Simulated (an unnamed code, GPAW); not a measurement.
# Accuracy in the optics of KHgClF2 (model structure)

How far do the settings move the optical read-outs of KHgClF2 (model structure)? The cell was made here by substitution or stacking, whether or not such a phase is known. It was built so: 1 of the 3 F atoms of the cell replaced by Cl in the Cmmm structure of KHgF3. The cell is first relaxed with the unnamed code.

Program: GPAW 26.7.0. Level of theory: DFT, PBE, plane-wave PAW (GPAW data sets), scalar-relativistic, RPA, optical limit. Results are calculated unless marked as measured.

**1. Set-up**

Symmetry: P2/m, No. 10, monoclinic system. The conventional cell has a = 4.766 Å, b = 4.758 Å, c = 4.766 Å, α = 90.00°, β = 90.73°, γ = 90.00°. Nearest to Hg lie 4 F at 2.38 Å and 2 Cl at 2.38 Å. K has 8 F at 3.35 to 3.39 Å and 4 Cl at 3.37 Å nearest. Nearest to Cl lie 2 Hg at 2.38 Å and 4 K at 3.37 Å. F has 2 Hg at 2.38 Å and 4 K at 3.37 Å nearest. Nearest to F lie 2 Hg at 2.38 Å and 4 K at 3.35 to 3.39 Å. 1 of the 3 F atoms of the cell replaced by Cl in the Cmmm structure of KHgF3. Farther neighbours and most contacts between anions are not listed.

Structure file:

```cif
data_structure
_symmetry_space_group_name_H-M 'P2/m'
_symmetry_Int_Tables_number 10
_cell_length_a 4.7656
_cell_length_b 4.7576
_cell_length_c 4.7656
_cell_angle_alpha 90.000
_cell_angle_beta 90.735
_cell_angle_gamma 90.000
_cell_volume 108.04
loop_
_atom_site_label
_atom_site_type_symbol
_atom_site_symmetry_multiplicity
_atom_site_Wyckoff_symbol
_atom_site_fract_x
_atom_site_fract_y
_atom_site_fract_z
_atom_site_occupancy
Hg1 Hg 1 g 0.50000 0.00000 0.50000 1
K1 K 1 b 0.00000 0.50000 0.00000 1
Cl1 Cl 1 c 0.00000 0.00000 0.50000 1
F1 F 1 d 0.50000 0.00000 0.00000 1
F2 F 1 h 0.50000 0.50000 0.50000 1
```

**2. Relaxation**

Spectra hang on bond lengths, so the cell is first brought to its minimum.

This step: DFT, PBE, plane-wave PAW, default files, scalar-relativistic, relaxation (unnamed code).

input.yaml

```yaml
crystal:
  lattice:
    - [3.34812253, -3.39132411, 0.0]
    - [3.34812253, 3.39132411, 0.0]
    - [0.0, 0.0, 4.75757411]
  atoms:
    - { symbol: Hg, position: [0.5, 0.5, 0.0] }
    - { symbol: K, position: [0.0, 0.0, 0.5] }
    - { symbol: Cl, position: [0.0, 0.5, 0.0] }
    - { symbol: F, position: [0.5, 0.0, 0.0] }
    - { symbol: F, position: [0.5, 0.5, 0.5] }
kpoints:
  mp_grid: { grid: [5, 5, 5] }
scf:
  occupations: { method: fermi_dirac, width: 0.05 }
hamiltonian:
  xc: pbe
output:
  forces: true
  stress: true
relax:
  f_tol: 0.02
  max_steps: 50
  cell: {}
```

Run with:

```bash
$ dft run input.yaml --threads 1 --pin off --max-ram 4096MiB --backend cpu --events-out ev --progress --plain --runs-dir out
```

Numbers of over 12 decimals in the logs are rounded to 6 here.

What it wrote:

```text
Engine: dft, x86_64-unknown-linux-gnu
Pseudopotentials: kind: paw
Pseudopotential: Hg, paw, valence charge 20, recommended cutoff 420 eV (normal), Hg.paw
Pseudopotential: K, paw, valence charge 9, recommended cutoff 420 eV (normal), K.paw
Pseudopotential: Cl, paw, valence charge 7, recommended cutoff 420 eV (normal), Cl.paw
[...]
cell:  # Å, volume = 113.2684 Å³
    - [3.761780, -3.759170, 0]
    - [3.261444, 3.265208, 0]
    - [0, 0, 4.615042]
  atoms:
    - { symbol: Hg, position: [0.5, 0.500000, 0] }
    - { symbol: K, position: [0, 0, 0.500000] }
    - { symbol: Cl, position: [0, 0.5, 0] }
    - { symbol: F, position: [0.5, -5.551115123125783e-17, 0] }
    - { symbol: F, position: [0.5, 0.500000, 0.500000] }
[key lines of the parts left out:]
SCF converged after 6 iterations
Free energy (F): -18050.132368 eV
Fermi energy:    3.731143 eV
P = ⅓ Tr σ = 0.0027 GPa (0.027 kbar)
```

The job ended after 75 s (1 thread of Intel Xeon Platinum 8488C (Sapphire Rapids), shared host; peak memory 0.49 GiB).

The steps of the relaxation:

```
step  energy less that of the first step (eV)  largest force component (eV/Å)  pressure (GPa)  volume (Å³)
   1                                   0.0000                          0.0000            2.77       108.04
   2                                  -0.1578                          0.0000            0.43       111.90
   3                                  -0.2255                          0.0000            0.18       111.70
   4                                  -0.2327                          0.0000            0.11       111.71
   5                                  -0.2324                          0.0000           -0.03       112.01
  6*                                  -0.2632                          0.0000            0.37       112.01
   7                                  -0.2675                          0.0000            0.12       112.80
   8                                  -0.2673                          0.0000            0.00       113.20
  9*                                  -0.2699                          0.0000            0.01       113.20
  10                                  -0.2698                          0.0000            0.00       113.27
 11*                                  -0.2699                          0.0000            0.00       113.27
```

Relaxation steps marked * repeat the geometry before them on a plane-wave basis chosen anew for their cell, so energy and pressure can jump there.

The run keeps the 4 symmetry operations that it works with, so distortions that break them were not tested.

```
     cell as run  before  after   change
           a (Å)   4.766  5.318  +11.6 %
           b (Å)   4.766  4.615   -3.2 %
           c (Å)   4.758  4.615   -3.0 %
           γ (°)   90.73  90.01   -0.8 %
volume (Å³/atom)   21.61  22.65   +4.8 %
```

Final coordinates:

```cif
data_structure
_symmetry_space_group_name_H-M 'P 1'
_symmetry_Int_Tables_number 1
_cell_length_a 5.3181
_cell_length_b 4.6150
_cell_length_c 4.6150
_cell_angle_alpha 90.000
_cell_angle_beta 90.000
_cell_angle_gamma 90.013
_cell_volume 113.27
loop_
_atom_site_label
_atom_site_type_symbol
_atom_site_fract_x
_atom_site_fract_y
_atom_site_fract_z
_atom_site_occupancy
Hg1 Hg 0.50000 0.50000 0.00000 1
K2 K 0.00000 0.00000 0.50000 1
Cl3 Cl 0.00000 0.50000 0.00000 1
F4 F 0.50000 0.00000 0.00000 1
F5 F 0.50000 0.50000 0.50000 1
```

The relaxation ends with a pressure of 0.00 GPa.

**3. Ground state**

First the ground state: is it a metal or has it a gap?

This step: DFT, PBE, plane-wave PAW (GPAW data sets), scalar-relativistic, ground state (GPAW 26.7.0).

gs.py

```python
from ase import Atoms
from ase.dft.bandgap import bandgap
from gpaw import GPAW, PW, FermiDirac

atoms = Atoms(['Hg', 'K', 'Cl', 'F', 'F'],
              cell=[[3.761779633400, -3.759169735700, 0.000000000000],
                    [3.261444167700, 3.265207970100, 0.000000000000],
                    [0.000000000000, 0.000000000000, 4.615041897700]],
              scaled_positions=[[0.500000000000, 0.500000000000, 0.000000000000],
                                [0.000000000000, 0.000000000000, 0.500000000000],
                                [1.000000000000, 0.500000000000, 1.000000000000],
                                [0.500000000000, 1.000000000000, 0.000000000000],
                                [0.500000000000, 0.500000000000, 0.500000000000]],
              pbc=[True, True, True])
atoms.calc = GPAW(mode=PW(500), xc='PBE', kpts={'size': (4, 5, 5), 'gamma': True},
                  occupations=FermiDirac(0.05), maxiter=150, txt='gs.txt')
print('energy (eV)', atoms.get_potential_energy())
print('Fermi level (eV)', atoms.calc.get_fermi_level())
print('valence electrons', atoms.calc.get_number_of_electrons())
print('gap (eV)', bandgap(atoms.calc, output=None)[0])
print('direct gap (eV)', bandgap(atoms.calc, direct=True, output=None)[0])
atoms.calc.write('gs.gpw')
```

Run with:

```bash
$ OMP_NUM_THREADS=1 python gs.py
```

What it wrote:

```text
__  _  _
 | _ |_)|_||  |
 |__||  | ||/\| - 26.7.0

Versions:
  Python: 3.12.14
  ASE:    3.29.0
  Numpy:  2.5.5
  Scipy:  1.18.1
  Libxc:  7.0.0

Input parameters:
  mode=PW(ecut=500.0),
  kpts=MonkhorstPack(size=(4, 5, 5), gamma=True),
  maxiter=150,
  occupations=Occupations(name='fermi-dirac', width=0.05, fixmagmom=False),
  xc=XC(name='PBE')

Diagonalizing LCAO Hamiltonian
Converting LCAO to pw mode

[...]
|         27 |        10.876 |     0.000 |
|         28 |        11.774 |     0.000 |

Gap: 0.617 eV
Transition (v -> c):
  (s=0, k=32, n=23, [0.50, 0.40, 0.40]) -> (s=0, k=0, n=24, [0.00, 0.00, 0.00])
Direct/indirect transitions are different
Direct gap: 2.234 eV
Transition at: (s=0, k=0, n=23, [0.00, 0.00, 0.00])

--- standard output ---
energy (eV) -15.619169
Fermi level (eV) 1.309280
valence electrons 48.0
gap (eV) 0.617046
direct gap (eV) 2.233546
[key lines of the parts left out:]
Converged in 10 steps
Free energy:     -15.619219
dipole moment: (-49.452846, 6.110537, -46.517226)  # |e|*Ang
```

Read-outs, printed or worked out from the files:

```
energy                 : -15.62 eV
Fermi energy           : 1.309 eV
gap on the k-mesh      : 0.6170 eV
direct gap on the mesh : 2.234 eV
electrons              : 48
```

There is a gap, 0.62 eV on this mesh (points off the mesh can give less), so no carriers' term is needed.

**4. Bands for the response**

The response needs many more empty bands than the density does.

This step: DFT, PBE, plane-wave PAW (GPAW data sets), scalar-relativistic, bands at fixed density (GPAW 26.7.0).

nscf.py

```python
from ase.dft.bandgap import bandgap
from gpaw import GPAW, FermiDirac

calc = GPAW('gs.gpw').fixed_density(kpts={'size': (6, 6, 6), 'gamma': True}, nbands=68, convergence={'bands': 62},
                                    occupations=FermiDirac(0.001), txt='nscf.txt')
print('gap (eV)', bandgap(calc, output=None)[0])
print('direct gap (eV)', bandgap(calc, direct=True, output=None)[0])
print('top band over the Fermi level (eV)', min(calc.get_eigenvalues(kpt=k)[61] for k in range(len(calc.get_ibz_k_points()))) - calc.get_fermi_level())
calc.write('full.gpw', mode='all')
```

Run with:

```bash
$ OMP_NUM_THREADS=1 python nscf.py
```

What it wrote:

```text
Diagonalizing LCAO Hamiltonian
Converting LCAO to pw mode
convergence criteria:
- Maximum integral of absolute [eigenst]ate change: 4e-08 eV^2 / valence electron
maximum number of iterations: 150

SCF iterations
|iter     |      energy | eigst |  dens |
|iter:   1||             | +3.33 |       |
|iter:   2||             | +2.11 |       |
|iter:   3||             | +0.98 |       |
[...]
|iter:  15||             | -6.94 |       |
|iter:  16||             | -7.27 |       |
|iter:  17||             | -7.58c|       |
SCF steps: 17
  __  _  _
 | _ |_)|_||  |
 |__||  | ||/\| - 26.7.0

Versions:
  Python: 3.12.14
  ASE:    3.29.0
  Numpy:  2.5.5
  Scipy:  1.18.1
  Libxc:  7.0.0

Input parameters:
  mode=PW(ecut=500.0),
  convergence={'bands': 62},
  gpts=array([28, 24, 24]),
  kpts=MonkhorstPack(size=(6, 6, 6), gamma=True),
  maxiter=150,
  nbands=68,
  occupations=Occupations(name='fermi-dirac', width=0.001, fixmagmom=False),
  parallel={},
  xc=XC(name='PBE')

--- standard output ---
gap (eV) 0.511624
direct gap (eV) 2.233546
top band over the Fermi level (eV) 24.229545
```

Read-outs, printed or worked out from the files:

- gap on the k-mesh: 0.5116 eV

**5. Dielectric function, RPA**

Transitions between filled and empty bands, summed over the zone, give the optical response, so mesh, band count and broadening shape it.

The induced potential is part of this response.

This step: DFT, PBE, plane-wave PAW (GPAW data sets), scalar-relativistic, RPA, optical limit (GPAW 26.7.0).

df.py

```python
from gpaw.response.df import DielectricFunction

df = DielectricFunction('full.gpw', frequencies={'type': 'nonlinear', 'domega0': 0.03, 'omega2': 8},
                        ecut=30,
                        eta=0.2,
                        nbands=62,
                        txt='df.txt')
for direction in ['x', 'y', 'z']:
    df.get_dielectric_function(xc='RPA', direction=direction, filename=f'df_{direction}.csv')
```

Run with:

```bash
$ OMP_NUM_THREADS=1 python df.py
```

What it wrote:

```text
Using integrator: PointIntegrator
NonLinearFrequencyDescriptor(from 0.000 to 89.005 eV, 530 points)
Nonperiodic BCs:  [False False False]
Using integrator: PointIntegrator
NonLinearFrequencyDescriptor(from 0.000 to 89.005 eV, 530 points)
Nonperiodic BCs:  [False False False]

Calculating chi0 body with:
    Ground state adapter containing:
    Number of spins: 1
    Number of kpoints: 216
    Number of irreducible kpoints: 80
    Number of completely occupied states: 24
    Number of partially occupied states: 24

    Linear response parametrization:
    q_c: [0.0, 0.0, 0.0]
[...]
Calculating chi0 optical extensions with:
    Ground state adapter containing:
    Number of spins: 1
    Number of kpoints: 216
    Number of irreducible kpoints: 80
    Number of completely occupied states: 24
    Number of partially occupied states: 24

    Linear response parametrization:
    Number of frequency points: 530
    Planewave cutoff: 30.0
    Number of bands: 62
    Number of planewaves: 41
    Broadening (eta): 0.2
Integrating chi0 head and wings.

Symmetries of q_c:
    Direct symmetries (Uq -> q): 4
    Indirect symmetries (TUq -> q): 0
In total 4 allowed symmetries.

80 groups of equivalent kpoints. 62.962963% reduction.

Integral kind: spectral function wings
```

Read-outs, printed or worked out from the files:

| Quantity | Value |
| --- | --- |
| electronic dielectric constant ε∞, mean over x, y and z (by symmetry where fewer were run) | 3.085 |

Sum at mesh points, not converged in k; values under the direct gap are tails of Lorentzian lines. The Im ε by photon energy; read off at these points:

```
photon energy (eV)  E ∥ x or y   E ∥ z
              0.00           0       0
              0.50      0.0185  0.0137
              1.00      0.0419  0.0309
              1.50      0.0821  0.0585
              2.00       0.211   0.132
              2.50       0.465   0.336
              3.00        1.51    1.10
              3.50        1.60    1.35
              4.00        3.53    2.85
              4.07        3.74    2.89
              4.16        3.79    2.74
              4.50        2.97    2.13
              5.00        2.07    1.60
              5.50        1.36    1.00
              6.00        1.17    1.14
              6.50       0.857   0.875
              7.00        1.03   0.779
              7.50        1.02   0.896
              8.00        1.21    1.00
              8.50        1.71    1.25
              8.64        1.76    1.35
              9.00        1.53    1.32
              9.50        1.72    1.35
              9.68        1.68    1.45
             10.00        1.51    1.33
             10.50        1.40    1.36
             11.00        1.30    1.36
             11.50        1.23    1.37
             12.00        1.19    1.26
             12.50        1.22    1.27
             13.00        1.06    1.11
             13.50       0.965    1.02
             14.00       0.788   0.801
             14.50       0.787   0.837
             15.00       0.787   0.792
             15.50       0.850   0.821
             16.00       0.841   0.779
             16.50       0.754   0.714
             17.00       0.633   0.647
             17.50       0.614   0.687
             18.00       0.696   0.797
             18.50       0.698   0.810
             19.00       0.720   0.888
             19.50       0.725   0.951
             20.00       0.669   0.856
             20.50       0.615   0.802
             21.00       0.624   0.755
             21.50       0.697   0.748
             22.00       0.691   0.694
             22.50       0.720   0.753
             23.00       0.676   0.704
             23.50       0.674   0.691
             24.00       0.714   0.693
```

The most distinct maxima of the Im ε (E ∥ x or y) lie at 4.16 and 8.64 eV, the highest at 4.16 eV. 

**6. ALDA kernel**

ALDA on top of RPA lets exchange and correlation respond too.

This step: DFT, PBE, plane-wave PAW (GPAW data sets), scalar-relativistic, linear-response TDDFT with the ALDA kernel, optical limit (GPAW 26.7.0).

df.py, as its differences from that of step 5:

```diff
@@ -7,3 +7,3 @@
                         txt='df.txt')
-for direction in ['x', 'y', 'z']:
-    df.get_dielectric_function(xc='RPA', direction=direction, filename=f'df_{direction}.csv')
+for direction in ['x']:
+    df.get_dielectric_function(xc='ALDA', direction=direction, filename=f'df_{direction}.csv')
```

Run with:

```bash
$ OMP_NUM_THREADS=1 python df.py
```

What it wrote:

```text
Using integrator: PointIntegrator
NonLinearFrequencyDescriptor(from 0.000 to 89.005 eV, 530 points)
Nonperiodic BCs:  [False False False]
Using integrator: PointIntegrator
NonLinearFrequencyDescriptor(from 0.000 to 89.005 eV, 530 points)
Nonperiodic BCs:  [False False False]

Calculating chi0 body with:
    Ground state adapter containing:
    Number of spins: 1
    Number of kpoints: 216
    Number of irreducible kpoints: 80
    Number of completely occupied states: 24
    Number of partially occupied states: 24

    Linear response parametrization:
    q_c: [0.0, 0.0, 0.0]
[...]
Calculating chi0 optical extensions with:
    Ground state adapter containing:
    Number of spins: 1
    Number of kpoints: 216
    Number of irreducible kpoints: 80
    Number of completely occupied states: 24
    Number of partially occupied states: 24

    Linear response parametrization:
    Number of frequency points: 530
    Planewave cutoff: 30.0
    Number of bands: 62
    Number of planewaves: 41
    Broadening (eta): 0.2
Integrating chi0 head and wings.

Symmetries of q_c:
    Direct symmetries (Uq -> q): 4
    Indirect symmetries (TUq -> q): 0
In total 4 allowed symmetries.

80 groups of equivalent kpoints. 62.962963% reduction.

Integral kind: spectral function wings
```

This step gave:

- electronic dielectric constant ε∞ along x: 3.269

The runs together. Table of Im ε by photon energy; read off at these points:

```
photon energy (eV)  base run  ALDA kernel
               0.0         0            0
               1.0    0.0419       0.0421
               2.0     0.211        0.211
               3.0      1.51         1.51
               4.0      3.53         3.55
               4.2      3.75         3.75
               5.0      2.07         2.04
               6.0      1.17         1.15
               7.0      1.03         1.04
               8.0      1.21         1.27
               8.6      1.76         1.89
               9.0      1.53         1.64
              10.0      1.51         1.63
              11.0      1.30         1.43
              12.0      1.19         1.34
              13.0      1.06         1.16
              14.0     0.788        0.888
              15.0     0.787        0.978
              16.0     0.841        0.950
              17.0     0.633        0.680
              18.0     0.696        0.823
              19.0     0.720        0.911
              20.0     0.669        0.839
              21.0     0.624        0.916
              22.0     0.691         1.05
              23.0     0.676        0.955
              24.0     0.714        0.927
```

ε∞ along x goes from 3.19 to 3.27.

(Continued in part 2 of 2.)

[Machine, clock and banner lines and Python warnings are left out of the logs.]

[Logs are printed without paths, hosts, clocks, repeated set-up lines and the standing remarks that a program may print on its own settings, such as how far it seeks lower states.]

[Hosts, paths, dates, database ids (printed as entryN), source tags and the programs' standing remarks are cut or masked in the printed files.]
